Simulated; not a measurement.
# ZnGeP2 (I-42d): converging the G0W0 gap, part 2 of 2

Wanted: a G0W0 gap for ZnGeP2 (I-42d) that is converged in bands and cutoff, or an estimate of the limit.

G0W0 on PBE, plane waves, PAW. Known limits of the many-body steps: not at the basis limit; no spin-orbit coupling.

So far. Step 4 (953 empty bands, screening to 190 eV): Against the run with 4×4×4 mesh, 443 empty bands, screening to 114 eV, the gap moves by +0.03 eV.

The database entry behind the starting cell differs from later determinations by our own check (c about 0.5 % long), so it need not match the best structure at ambient conditions.

## 5. Changing the frequency model: 4×4×4 mesh, 443 empty bands, screening to 114 eV, plasmon pole

A plasmon pole stands in for the full frequency dependence of the screening; this run shows what that costs in accuracy. Bands and cutoff differ from the step before, so it is read against an earlier run that matches them.

Contents of input.yaml:

```yaml
crystal:
  lattice:
    - [-2.73, 2.73, 5.38]
    - [2.73, -2.73, 5.38]
    - [2.73, 2.73, -5.38]
  atoms:
    - { symbol: Zn, position: [0.0, 0.0, 0.0] }
    - { symbol: Zn, position: [0.75, 0.25, 0.5] }
    - { symbol: Ge, position: [0.5, 0.5, 0.0] }
    - { symbol: Ge, position: [0.25, 0.75, 0.5] }
    - { symbol: P, position: [0.375, 0.3778799897, 0.5028799897] }
    - { symbol: P, position: [0.6221200103, 0.125, 0.9971200103] }
    - { symbol: P, position: [0.875, 0.8721200103, 0.4971200103] }
    - { symbol: P, position: [0.1278799897, 0.625, 0.0028799897] }
kpoints:
  mp_grid: { grid: [4, 4, 4] }
hamiltonian:
  xc: pbe
scf:
  occupations: { method: fixed }
gw:
  n_empty_bands: 443
  ecut_chi: 114
  qp_bands: [v2, c2]
  qp_kpoints: band_edges
  screening: { model: godby_needs }
```

Command:

```
$ dft run input.yaml --threads 3 --pin off --max-ram 92160MiB --backend cuda --events-out ev --progress --plain --runs-dir out --devices 1 --max-vram 13GiB
```

Numbers of over 12 decimals in the logs are rounded to 6 here.

The log of the run:

```text
GPUs: using 1 of 1 available (devices: 1).
[...]
GPU FFT provider: cuFFT
GPU libraries: cuBLAS 13.8.2, cuFFT 12.4.0, cuSOLVER 12.3.4
Crystal: 8 atoms, lattice volume = 160.386 Å³
Basis set: ecut = 420 eV, 3081 PW (Γ)
Bands: 44, of which v1, the nominal top of the filled ones, is band 36 counted from 1 (35 counted from 0)
Symmetry: 8 space group operations
[...]
k-points: 13 of 64 (time reversal used)
[...]
1    38      9.4132   -10.5959    -3.9292   -14.8232  0.7789     9.7119     9.7113  root
[...]
12    35      5.9800   -17.1986     1.9947   -14.6125  0.7704     5.3862     5.3886  root
    12    36      5.9800   -17.1986     1.9947   -14.6125  0.7704     5.3862     5.3886  root
    12    37      8.5756    -9.3569    -3.6098   -13.0725  0.7897     8.6815     8.6814  root
    12    38      8.5756    -9.3569    -3.6098   -13.0725  0.7897     8.6815     8.6814  root
[key lines of the parts left out:]
SCF converged after 7 iterations
Free energy (F): -18252.565913 eV
Fermi energy:    7.334774 eV
```

Wall time 40 s (1 × NVIDIA H100 80GB HBM3 (shared by 6 runs) with 3 threads of AMD EPYC 7R13 (Zen 3), shared host); peak memory 2.8 GiB; 86 s of CPU time.

Numbers from this step:

* bands summed: 479
* plasmon-pole fit frequency: 24.88 eV
* RPA ε∞ on this mesh (eigenvalues): 12.72, 12.72, 13.18
* plane waves in the screening matrix: 445
* G0W0 gap on the mesh: 1.797 eV
* k of the valence top: 0, 0, 0
* k of the conduction bottom: 0, 0, 0
* starting gap on the mesh: 1.196 eV
* least direct G0W0 gap on the computed points: 1.797 eV

Against the run with 4×4×4 mesh, 443 empty bands, screening to 114 eV, the gap moves by −0.02 eV.

## 6. Changing the files: 4×4×4 mesh, 443 empty bands, screening to 114 eV, hard PAW files

Other atomic data (hard PAW) test the pseudisation: the cutoff goes from 420 to 820 eV and the valence electrons from 72 to 88, which opens shells that were frozen.

Edit input.yaml of step 5 so:

```diff
@@ -18,2 +18,3 @@
   xc: pbe
+  pseudopotentials: { kind: paw, source: dft }
 scf:
@@ -25,2 +26,2 @@
   qp_kpoints: band_edges
-  screening: { model: godby_needs }
+  screening: { model: contour_deformation }
```

The log of the run:

```text
GPUs: using 1 of 1 available (devices: 1).
[...]
GPU FFT provider: cuFFT
GPU libraries: cuBLAS 13.8.2, cuFFT 12.4.0, cuSOLVER 12.3.4
Crystal: 8 atoms, lattice volume = 160.386 Å³
Basis set: ecut = 820 eV, 8557 PW (Γ)
Bands: 53, of which v1, the nominal top of the filled ones, is band 44 counted from 1 (43 counted from 0)
Symmetry: 8 space group operations
[...]
k-points: 13 of 64 (time reversal used)
[...]
1    46     10.3293   -10.6106    -3.9503   -14.8335  0.7580    10.6032    10.6020  root
[...]
12    43      6.8944   -17.2050     2.0362   -14.6203  0.7442     6.3395     6.3459  root
    12    44      6.8944   -17.2050     2.0362   -14.6203  0.7442     6.3395     6.3459  root
    12    45      9.4901    -9.3612    -3.6065   -13.0796  0.7729     9.6022     9.6020  root
    12    46      9.4901    -9.3612    -3.6065   -13.0796  0.7729     9.6022     9.6020  root
[key lines of the parts left out:]
SCF converged after 9 iterations
Free energy (F): -26589.234514 eV
Fermi energy:    8.247547 eV
```

Run time: 84 s. Hardware: 1 × NVIDIA H100 80GB HBM3 (shared by 6 runs) with 3 threads; peak memory 2.6 GiB.

This step gave:

```
bands summed                                 : 487
RPA ε∞ on this mesh (eigenvalues)            : 12.71, 12.71, 13.16
plane waves in the screening matrix          : 445
G0W0 gap on the mesh                         : 1.814 eV
k of the valence top                         : 0, 0, 0
k of the conduction bottom                   : -0.5, -0.5, -0.5
starting gap on the mesh                     : 1.199 eV
least direct G0W0 gap on the computed points : 1.821 eV
```

Against the run with 4×4×4 mesh, 443 empty bands, screening to 114 eV, the gap moves by −0.005 eV.

## 7. Side by side

Times are wall times on 1 × NVIDIA H100 80GB HBM3 (shared by 6 runs) with 3 threads of AMD EPYC 7R13 (Zen 3), shared host, good to a factor of about two.

```
 mesh        files            frequency  bands summed  cutoff (eV)  start (eV)  G0W0 (eV)     time  host memory (GiB)
4×4×4  default PAW  contour deformation           192           57       1.196      1.711     20 s                1.3
4×4×4  default PAW  contour deformation           479          114       1.196      1.819     39 s                1.9
4×4×4  default PAW  contour deformation           989          190       1.196      1.845  1.7 min                3.6
4×4×4  default PAW         plasmon pole           479          114       1.196      1.797     40 s                2.8
4×4×4     hard PAW  contour deformation           487          114       1.199      1.814     84 s                2.6
```

How the two edges are built up, in eV (the quasiparticle level is the starting level plus Σx plus Σc less Vxc):

```
      run               edge  start      Σx     Σc     Vxc     Z    QP
192 bands        valence top   7.33  -18.13   1.66  -16.29  0.76  7.16
192 bands  conduction bottom   8.73   -7.76  -3.46  -11.35  0.78  8.87
479 bands        valence top   7.33  -18.13   1.36  -16.29  0.76  6.86
479 bands  conduction bottom   8.58   -9.36  -3.62  -13.07  0.77  8.68
989 bands        valence top   7.33  -18.13   1.22  -16.29  0.76  6.71
989 bands  conduction bottom   8.58   -9.36  -3.73  -13.07  0.77  8.56
```

 Where G0W0 reorders the edges (192 bands, 479 bands and 989 bands), the two states listed lie further apart at the start than the starting gap.

## 8. Results

```
192 bands, 57 eV                    : 1.711 eV
479 bands, 114 eV                   : 1.819 eV
989 bands, 190 eV                   : 1.845 eV
estimated limit in bands and cutoff : 1.87 eV
mesh and start                      : 4×4×4, PBE
```

**Reading.** A line in one over the bands through the two highest rungs gives 1.87 eV, +0.02 eV from the top rung; the pair below can't check it, so it is rough. The rungs stand 0.16 eV (192 bands), 0.05 eV (479 bands) and 0.02 eV (989 bands) from it. From 192 to 989 bands the gap moves by +0.13 eV while the time grows 5.4-fold. The plasmon-pole model gives −0.02 eV against contour deformation, 4 % of the correction, and saved no time in this program. Hard PAW files move the gap by −0.01 eV at equal bands and cutoff, +0.002 eV of it in the start. The cheapest rung within 0.1 eV of this estimate is that with 479 bands (39 s). The many-body steps are scalar-relativistic: spin-orbit coupling is not in them.

[Paths, hosts, dates, memory and timing lines, banners, echoed tables and standing remarks are left out of the program output.]

[Logs are printed without paths, hosts, clocks, repeated set-up lines and the standing remarks that a program may print on its own settings, such as how far it seeks lower states.]

[Runs of the session that timed out or met a known fault of the program may be left out.]

[Cells called generated may have been cut or substituted from an entry of the Crystallography Open Database or the Materials Project.]

[Hosts, paths, dates, database ids (printed as entryN), source tags and the programs' standing remarks are cut or masked in the printed files.]
